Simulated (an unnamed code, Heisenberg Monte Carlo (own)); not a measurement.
# Eu2O3: checking a spin model with pencil and paper

Task: from a short table of exchange couplings for Eu2O3, derive the molecular field and what follows from it.

Main program and level: unnamed code; PBEsol with U = 6 eV on Eu f; plane-wave spin-polarised DFT, collinear, default PAW files, exchange couplings from one run's states.

In doubt: couplings from runs with rigid moments are approximate, which bears on exchange couplings and what follows from them.

## (1) Set-up

It takes space group P-3m1 (No. 164, trigonal). The conventional cell has a = 3.788 Å, b = 3.788 Å, c = 5.821 Å, α = 90.00°, β = 90.00°, γ = 120.00°. Eu has 7 O at 2.27 to 2.60 Å nearest. O has 6 Eu at 2.60 Å nearest. Nearest to O lie 4 Eu at 2.27 to 2.38 Å. Farther neighbours and most contacts between anions are not listed.

Structure file:

```cif
data_structure
_symmetry_space_group_name_H-M 'P-3m1'
_symmetry_Int_Tables_number 164
_cell_length_a 3.7883
_cell_length_b 3.7883
_cell_length_c 5.8208
_cell_angle_alpha 90.000
_cell_angle_beta 90.000
_cell_angle_gamma 120.000
_cell_volume 72.34
loop_
_atom_site_label
_atom_site_type_symbol
_atom_site_symmetry_multiplicity
_atom_site_Wyckoff_symbol
_atom_site_fract_x
_atom_site_fract_y
_atom_site_fract_z
_atom_site_occupancy
Eu1 Eu 2 d 0.33333 0.66667 0.75756 1
O1 O 1 a 0.00000 0.00000 0.00000 1
O2 O 2 d 0.33333 0.66667 0.34890 1
```

## (2) The couplings

input.yaml

```yaml
crystal:
  lattice:
    - [3.7882997899, 0.0, 0.0]
    - [-1.8941498949, 3.2807638552, 0.0]
    - [0.0, 0.0, 11.64167422]
  atoms:
    - { symbol: Eu, position: [0.66666667, 0.33333333, 0.378777955], spin: 5.9 }
    - { symbol: Eu, position: [0.66666667, 0.33333333, 0.878777955], spin: -5.9 }
    - { symbol: Eu, position: [0.33333333, 0.66666667, 0.121222045], spin: -5.9 }
    - { symbol: Eu, position: [0.33333333, 0.66666667, 0.621222045], spin: 5.9 }
    - { symbol: O, position: [0.0, 0.0, 0.0] }
    - { symbol: O, position: [0.0, 0.0, 0.5] }
    - { symbol: O, position: [0.66666667, 0.33333333, 0.174448215] }
    - { symbol: O, position: [0.66666667, 0.33333333, 0.674448215] }
    - { symbol: O, position: [0.33333333, 0.66666667, 0.325551785] }
    - { symbol: O, position: [0.33333333, 0.66666667, 0.825551785] }
magnetization:
  spin_polarized: true
kpoints:
  mp_grid: { grid: [8, 8, 3] }
  band_path:
    path:
      - [0.0, 0.0, 0.0]
      - [0.5, 0.0, 0.0]
      - [0.3333333333, 0.3333333333, 0.0]
      - [0.0, 0.0, 0.0]
      - [0.0, 0.0, 0.5]
      - [0.5, 0.0, 0.5]
      - [0.3333333333, 0.3333333333, 0.5]
    npoints: 11
hamiltonian:
  xc: pbesol
  hubbard:
    sites: [{ species: Eu, l: f, u_eff: 6.0 }]
    projectors: ortho-atomic
scf:
  occupations: { method: fermi_dirac, width: 0.05 }
  lower_state_search: "off"
output:
  write_bands: true
  eigenstates:
    nscf_kmesh: { grid: [8, 8, 3] }
    top_band: c156
    exchange_couplings: { magnetic: [{ species: Eu }] }
checkpoint:
  read: ground.run
```

On the command line:

```bash
dft run input.yaml --threads 4 --pin off --max-ram 8192MiB --backend cpu --events-out ev --progress --plain --runs-dir out
```

Numbers of over 12 decimals in the logs are rounded to 6 here.

The log of the run:

```text
[...]
k-point 1 ↑: bands = [... 48 lower, 10.7867, 11.1057, 11.1531, 11.1531, 12.8698, 13.0449, 16.0225, 16.0454, ... 21 higher]
  k-point 2 ↑: bands = [... 48 lower, 10.7103, 11.0233, 11.0839, 11.2155, 12.8780, 13.0620, 15.8660, 16.1912, ... 21 higher]
  k-point 24 ↓: bands = [... 48 lower, 10.6186, 10.7796, 10.8814, 10.8943, 12.9787, 13.0203, 15.4593, 15.9038, ... 21 higher]
Occupation matrices written to <dir>
[key lines of the parts left out:]
SCF converged after 2 iterations
Magnetization: -0.0000 μB (52.0000 up, 52.0000 down)
Free energy (F): -38033.790649 eV
Fermi energy:    12.021588 eV
```

Wall time 9.9 min (4 threads of Arm Neoverse V1, shared host); peak memory 3.9 GiB; 39 min of CPU time.

This run about the antiferromagnetic state, at constrained moments, gave the couplings below. The convention is E = −Σ J_ij e_i·e_j over ordered pairs of unit vectors, so every pair counts twice and J > 0 favours parallel moments. The Eu atoms that carry the moments see the same couplings, so one of them stands for all; s is +1 for neighbours whose moment is parallel in this state and −1 for opposed ones.

```csv
distance (Å),neighbours z,s,J (meV)
3.57,3,+1,0.315
3.71,3,-1,-0.0839
3.79,6,+1,0.136
5.21,3,+1,-0.0907
5.30,3,-1,0.00188
5.82,2,-1,0.00689
6.44,6,+1,-0.00802
```

Shells beyond 6.44 Å are left out: from this cut on the running sum stays, over the next shells, within 2.5 % of the sum out to 9.2 Å, so closeness to the program's value is partly built in; the exercise shows the formula.

## (3) The molecular field

In mean field each spin sees h = 2 J₀ m along its own direction, with J₀ = Σ z s J (the 2 comes from counting each pair twice). For classical unit spins m = coth x − 1/x with x = h/k_BT, which is x/3 for small x, so order sets in at k_BT = 2 J₀/3.

| distance (Å) | z × s × J | term (meV) | running J₀ (meV) | 2 J₀/3k_B (K) |
| --- | --- | --- | --- | --- |
| 3.57 | 3 × (+1) × (0.315) | 0.945 | 0.945 | 7.31 |
| 3.71 | 3 × (-1) × (-0.0839) | 0.252 | 1.20 | 9.26 |
| 3.79 | 6 × (+1) × (0.136) | 0.816 | 2.01 | 15.6 |
| 5.21 | 3 × (+1) × (-0.0907) | -0.272 | 1.74 | 13.5 |
| 5.30 | 3 × (-1) × (0.00188) | -0.00564 | 1.73 | 13.4 |
| 5.82 | 2 × (-1) × (0.00689) | -0.0138 | 1.72 | 13.3 |
| 6.44 | 6 × (+1) × (-0.00802) | -0.0481 | 1.67 | 12.9 |

With k_B = 0.08617 meV/K: T = 2 × 1.673 / (3 × 0.08617) = 12.9 K. The program, summing all shells, gives 12.9 K.

## (4) A check against total energies

The energy of a collinear order is −Σ z s J a spin, with the signs s of that order. Summed by program over every pair out to 9.2 Å, against the free energies of self-consistent runs at a smearing of 0.05 eV (meV a magnetic atom, above «antiferro q=(0,0,1/2) +−−+»; q in fractions of the reciprocal vectors of the smallest cell):

| typed order | from the couplings | self-consistent | largest moment (μB) |
| --- | --- | --- | --- |
| ferro ++ | 0.404 | 0.396 | 5.87 |
| antiferro +− | 1.15 | 0.938 | 5.87 |
| antiferro q=(0,1/2,0) +−+− | 1.45 | 1.11 | 5.87 |
| antiferro q=(0,1/2,1/2) +−+− | 2.59 | 2.17 | 5.87 |

## (5) Results

| Property | Result |
| --- | --- |
| J₀ from the table | 1.67 meV |
| mean-field temperature by hand | 12.9 K |
| mean-field temperature of the program | 12.9 K |

What this shows: The table gives J₀ = 1.67 meV and a mean-field temperature of 12.9 K, 0.52 % from the program's value. Summed by distance, the neighbours at 3.57 Å support the order most, with 0.945 meV. The negative terms, 4 of 7, work against the order and lower J₀ by 0.340 meV together. The couplings miss the energies of the other orders by up to 30 %; leaving out the last 1 Å of pairs moves the sums by up to 0.0197 meV. Fluctuations lower the estimate: 7.93 K by Tyablikov, 8.70 K by Monte Carlo (own code), smoothed heat-capacity peak and 9.51 K by its susceptibility peak, against 12.9 K in mean field.

What this leaves open: In sibling runs with other settings (the kind of rotation and strain; 1 of 7 at rigid moments) the mean-field temperature, where this order stays the lowest by its couplings, runs from 12.5 to 16.4 K; it is not, or not firmly, in 1 (rigid moments). This exercise is set only for crystals whose listed pairs give the program's mean-field value within 4 %, so that agreement is no test of the method. Temperatures are for classical spins of fixed length. Couplings of f moments are uncertain: rigid ones can be several times the constrained ones, and both can miss. The cell is a computed entry of a database, at its computed volume; whether it is the phase that this substance takes at low temperature was not checked, so the results belong to this structure alone. The program's own search for lower states was off in the run that this rests on. Open f shells have many stationary orbital fillings and no spin–orbit coupling acts here, so the state need not be the lowest and spin-only moments miss the orbital part.

[Logs and program files are shortened in this print: banners, set-up blocks, solver, clock and traceback lines can be left out without a mark of their own.]

[Logs are printed without paths, hosts, clocks, repeated set-up lines and the standing remarks that a program may print on its own settings, such as how far it seeks lower states.]

[Hosts, paths, dates, database ids (printed as entryN), source tags and the programs' standing remarks are cut or masked in the printed files.]

[Where a cell is said to come from a database of computed structures, the database is the Materials Project.]
